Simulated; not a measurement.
# SiC (P6_3mc): Ag_Si, q = −1, part 2 of 2

One charge state (−1) of a substitutional impurity in SiC (P6_3mc), run in a cell of 108 host atoms with 1 Si taken out and 1 Ag put in.

Plane-wave PAW DFT, r2SCAN; relaxation and single points of a defect supercell at fixed charge in a uniform background.

So far: The structure; Relaxation, r2SCAN.

### 3. Single point

Level of this step: plane-wave PAW DFT, r2SCAN; single point of a charged defect supercell on the structure relaxed with r2SCAN; PAW set soft_1.

Defect states can disperse in a cell of this size, so the energy is taken again at a 2×2×2 shifted mesh, on the relaxed structure. This run also reports how far each state near the gap is spread.

The sampling is now a 2×2×2 shifted mesh.

qm1.point/input.yaml

```yaml
crystal:
  checkpoint: "../qm1.relax.run"
  host: checkpoint
total_charge: -1
basis:
  ecutwfc: 500
  xc_grid: 2
hamiltonian:
  xc: r2scan
  pseudopotentials: { kind: paw, paw: { folder: soft_1 } }
kpoints:
  mp_grid: { grid: [2, 2, 2], shift: [0.5, 0.5, 0.5] }
scf:
  occupations: { method: fermi_dirac, width: 0.01 }
  max_iter: 80
output:
  forces: true
  eigenvalues: true
  charged_corrections:
    epsilon: [7.09, 7.09, 7.35]
    static_epsilon: [10.43, 10.43, 10.95]
    defect_position: [0.666667, 0.666667, 0.499722]
  eigenstates: { localisation: true }
  populations: true
  band_densities: [{ bands: [v1, v1] }, { bands: [c1, c1] }]
  write_density: true
  write_potential: true
  volumetric_format: npy
checkpoint:
  read: "../qm1.relax.run"
  write: "../qm1.point.run"
  compress: false
  write_wavefunctions: false
  write_every: 100000
```

Command:

```
dft run input.yaml --threads 8 --pin off --max-ram 15073MiB --backend cpu --events-out ev --progress --plain --runs-dir out
```

Numbers of over 12 decimals in the logs are rounded to 6 here.

Output:

```text
[...]
crystal.checkpoint: the structure is that of <dir>, a `relax` run, at its step 8: its result, under r2scan at a charge of -1 e; 108 atoms read, 0 with a starting moment; crystal.structure_sha256 for this input is
[...]
Crystal: 108 atoms, lattice volume = 1116.095 Å³
Basis set: ecut = 500 eV, 28399 PW (Γ), exchange–correlation on 144×144×240 points (8 copies of the dense FFT grid, shifted against one another)
Bands: 332, of which v1, the nominal top of the filled ones, is band 224 counted from 1 (223 counted from 0)
Symmetry: 1 space group operations
[...]
k-points: 4 of 8 (time reversal used)
[...]
Stability of the state it starts from, as read at its close in the unpolarized treatment: not read negative (Ritz values of 1 − χ₀K, real part plus size of imaginary part, from 1.1 to 1.5, by its mixing steps under no symmetry)
[...]
SCF iter  11: F=-55079.218804 eV  HF=-55079.218804 eV  |F-HF|=3.70e-8  |Δ(HF+E_count)|=   3.76e-7  Δρ=1.98e-6  dr2=6.32e-8  dr2_τ=2.30e-9  ethr=2.23e-11  ⟨swp⟩=16.2  Hψ=11016  notcnv=0
SCF 1 converged in 11 iterations: F = -55079.218804 eV  dr2 = 6.32e-8
[...]
SCF converged after 11 iterations
Free energy (F): -55079.218804 eV
[...]
Internal energy: -55079.209165 eV  (E = F + TS)
E sigma→0 (E₀):  -55079.213985 eV
Entropy (-TS):   -0.009639 eV (-0.089 meV/atom)
Fermi energy:    10.675341 eV
[...]
--- Forces (eV/Å), atoms counted from 1 ---
  atom   1  Si     0.05542282    -0.02848899     0.06571437
  atom   2  Si    -0.00995427     0.01317740    -0.00973167
  [... 26 atoms left out ...]
  atom  29  Si     0.14584228    -0.05373359     0.05700367
  [... 29 atoms left out ...]
  atom  59  C      0.83744342     0.08403872     0.45719523
  [... 2 atoms left out ...]
  atom  62  Si     0.19425005    -0.11223187    -0.00437606
  [... 2 atoms left out ...]
  atom  65  Si     0.18277339     0.34013946     0.07267596
  [... 5 atoms left out ...]
  atom  71  C     -0.38182306     0.22505922    -0.31465982
  [... 5 atoms left out ...]
  atom  77  Si    -0.20175446    -0.31756210     0.07176577
  [... 11 atoms left out ...]
  atom  89  Si     0.11059536    -0.09398833     0.05754416
  [... 11 atoms left out ...]
  atom 101  Ag     0.01275591    -0.01689201    -0.00305620
  [... 2 atoms left out ...]
  atom 104  C     -0.29507305     0.18685664    -0.28484101
  [... 2 atoms left out ...]
  atom 107  C      0.36161977    -0.76819153     0.47860819
  [... 1 atom left out ...]
  max |Σ_I F_I| component: 6.07e-2 eV/Å
[...]
F Makov-Payne    = n/a  (the rows are of the electrons' constant alone; dft place-levels tells what screens the charge)
[...]
--- Band table (eV) ---
[...]
[... further k-points left out ...]
--- Löwdin populations: 108 sites ---
  site symbol       q [e]
     0     Si      2.9380
     1     Si      2.9413
  [... 26 atoms left out ...]
    28     Si      2.9658
  [... 29 atoms left out ...]
    58      C      4.9633
  [... 2 atoms left out ...]
    61     Si      2.9620
  [... 2 atoms left out ...]
    64     Si      2.9676
  [... 5 atoms left out ...]
    70      C      5.0072
  [... 5 atoms left out ...]
    76     Si      2.9681
  [... 11 atoms left out ...]
    88     Si      2.9661
  [... 11 atoms left out ...]
   100     Ag     18.0282
  [... 2 atoms left out ...]
   103      C      5.0942
  [... 2 atoms left out ...]
   106      C      4.9647
  [... 1 atom left out ...]
  spilling = 0.010216 (of n_electrons = 448.000000)
--- Band densities, each state counted as filled ---
  window                                       electrons  max residual (eV)  cut levels
  bands: [v1, v1]                               2.000000             4.9e-9           0
  bands: [c1, c1]                               2.000000             9.3e-7           0
```

Wall time 1.8 min (8 threads of Arm Neoverse V2, shared host); peak memory 8.3 GiB.

Under r2SCAN at a 2×2×2 shifted mesh the largest force component on this structure is 0.84 eV/Å, so it isn't at rest in these settings.

From eigenstates.tsv, first k-point; energies on the run's zero. The participation number counts the atoms that a state is spread over, of 108; bands count from 0.

| spin | band | energy (eV) | occupation | participation | largest share on | share |
| --- | --- | --- | --- | --- | --- | --- |
| both | 218 | 8.921 | 2.00 | 73.5 | C7 | 0.03 |
| both | 219 | 8.996 | 2.00 | 69.3 | C92 | 0.04 |
| both | 220 | 9.075 | 2.00 | 74.9 | C93 | 0.03 |
| both | 221 | 9.176 | 2.00 | 79.1 | C8 | 0.02 |
| both | 222 | 9.999 | 2.00 | 8.7 | Ag101 | 0.21 |
| both | 223 | 10.451 | 2.00 | 9.3 | C104 | 0.23 |
| both | 224 | 10.731 | 0.01 | 10.4 | Ag101 | 0.19 |
| both | 225 | 12.403 | 0.00 | 80.4 | Si76 | 0.02 |
| both | 226 | 12.458 | 0.00 | 75.6 | Si4 | 0.03 |
| both | 227 | 12.715 | 0.00 | 83.5 | Si39 | 0.02 |
| both | 228 | 12.786 | 0.00 | 69.4 | Si15 | 0.03 |

Löwdin populations of the atoms near the centre, and their excess over far atoms of the same element, which can also hold differences between inequivalent host sites (the log counts sites from 0):

| atom | distance from the centre (Å) | electrons | excess |
| --- | --- | --- | --- |
| Ag101 | 0.04 | 18.028 | - |
| C107 | 2.11 | 4.965 | -0.018 |
| C59 | 2.11 | 4.963 | -0.019 |
| C71 | 2.13 | 5.007 | 0.025 |
| C104 | 2.14 | 5.094 | 0.112 |
| Si29 | 3.06 | 2.966 | 0.018 |
| Si89 | 3.06 | 2.966 | 0.019 |
| Si62 | 3.07 | 2.962 | 0.015 |

Valence density in the ac plane at fractional y = 0.667, through the centre, with atoms of Si and C and Ag within 0.45 Å of it. It is the smooth field of the valence electrons, not physical close to the nuclei.

Ten steps, logarithmic in the rise over the least value, from '_' (0 e/Å³) to '@' (15 e/Å³), each cell a mean:
```
::::..........::::::::........::::::::::........::::
==--::..____..--====--..____..::--==--::..____..::--
++==--::....--==++++==--....::--==++++==::....::==++
====--::..::--========--::::::--========::::::--====
::::..........::::::::..........::::::............::
______......__________........__________........____
____..::--::..______..::----::..______..::----::..__
____::------::..____..::----::..______..::----::..__
____....::::..________..::::..__________..::::..____
______........________........____________......____
....::::::::::::....::::::::::::==++==--....::::::..
..::::::::::::::....::::::::::**@@@@@@**--..::::::..
::::..........::::::::......::++%%@@%%++::........::
==--::..____..--====--..____..::--==--::..____..::--
++==--::....--==++++==--......--======--::....::==++
====--::..::--========--::::::--==++++==--::::::====
::::..........::::::..........::------::::......::::
______........________........__________........____
____..::----::________::----::..______..::----::..__
____::------::..____..::------..______..::----::..__
____....::::..________..::::....________..::::..____
____..........________........__________........____
....::::::::::::....::::::::::::......::::::::::::..
..::::::::::::::....::::::::::::......::::::::::::..
```
Columns run along a (9.2 Å), rows up along c (15.1 Å). Atoms in or near the plane, at fractional coordinates: Si at (0.00, 0.50), Si at (0.00, 0.00), C at (0.00, 0.87), C at (0.00, 0.37), Si at (0.33, 0.50), Si at (0.33, 0.00), C at (0.33, 0.88), C at (0.34, 0.38), Ag at (0.66, 0.50), Si at (0.67, 0.00), C at (0.67, 0.87), C at (0.67, 0.36).

Electrostatic potential energy in the ac plane at fractional y = 0.667, through the centre, with atoms of Si and C and Ag within 0.45 Å of it. With pseudopotentials it is smooth inside the atoms' cores, unlike the true potential.

Ten even steps from '0' (-27 eV) to '9' (13 eV), each cell a mean:
```
21589962112799851213899731
57899997557999986568999986
02788983004888971016888850
14776785125776773126766762
99877789999877899999877899
99999999999999999999999999
99988899999988899999988999
99876789999876789999867899
99887789999887899999877899
99999999999999999999999999
46899986447899985557999975
41589851331699833533799722
21589962112799843434899731
57899997568999987678999986
02798883003898985237999860
13776775225876772004876762
99877789999876788778877899
99999999999999999999999999
99988899999988899999988999
99876789999876789999766899
99877789999877889999877899
99999999999999999999999999
46899986447899985457899875
41489851331689841422788722
```
Columns run along a (9.2 Å; values clipped at the 3rd and 97th percentile), rows up along c (15.1 Å). Atoms in or near the plane, at fractional coordinates: Si at (0.00, 0.50), Si at (0.00, 0.00), C at (0.00, 0.87), C at (0.00, 0.37), Si at (0.33, 0.50), Si at (0.33, 0.00), C at (0.33, 0.88), C at (0.34, 0.38), Ag at (0.66, 0.50), Si at (0.67, 0.00), C at (0.67, 0.87), C at (0.67, 0.36).

From the caveats of place-levels on the r2SCAN run of this state at a 2×2×2 shifted mesh, each cut to its opening words:

- charge −1: the host's ions (past the first shell or, of a walk that freed a part, those that it held) aren't shown at rest: they stand up to 0.069 Å off their sites, 0.83 [...]

### 4. Outcome

```json
{"charge": "−1", "total moment": "none, the run has no spin polarisation", "energy over the lowest state of this charge, uncorrected": "0.20 eV", "energy gained in the first finished relaxation of this state as set up": "6.87 eV, from the randomly displaced start", "largest displacement from the ideal sites": "0.25 Å", "neighbours of Ag101": "C 2.10, C 2.12, C 2.13, C 2.13, Si 3.03, Si 3.05, Si 3.05, Si 3.08, Si 3.08, Si 3.11, Si 3.11, Si 3.11, Si 3.11 Å", "correction by place-levels, image charge and alignment (r2SCAN)": "0.05 eV", "move of Ag101 off its site": "0.04 Å", "states at the filling edge": "filled in part"}
```

What this shows: At charge −1 the cell relaxes by 6.87 eV from its start (a figure that depends in part on that start) in its first finished relaxation; after the last one (r2SCAN) atoms stand up to 0.25 Å from the ideal sites. place-levels (r2SCAN) holds charge −1 at 2 μB (lowest) and 0 μB (0.23 eV over the lowest), and puts (0/−1) at 1.05 eV above the valence top, with a gap of 2.37 eV. Another run of this charge, with another spin or start, lies 0.20 eV lower under r2SCAN at a 2×2×2 shifted mesh, so this is not the ground state. The energy fell by 6.870 eV from the randomly displaced start; against the sites as typed, C104 ends farthest off, by 0.25 Å. Under r2SCAN at a 2×2×2 shifted mesh, some levels at the filling edge are filled in part, under a smearing of 0.01 eV. Keep in mind: r2SCAN makes the gap too small and tends to spread out bound carriers; spin–orbit coupling, which can matter with heavy atoms, is left out; force components of up to 0.84 eV/Å remain in a run at the final settings.

[Logs are printed without paths, hosts, clocks, repeated set-up lines and the standing remarks that a program may print on its own settings, such as how far it seeks lower states.]

[Hosts, paths, dates, database ids (printed as entryN), source tags and the programs' standing remarks are cut or masked in the printed files.]

[A defect's name tells the site on which it was built; relaxed atoms can leave that site.]

[For some hosts the program warned that the k-mesh of the response run may be too coarse for force constants and the static dielectric constant; such warnings are not shown here.]
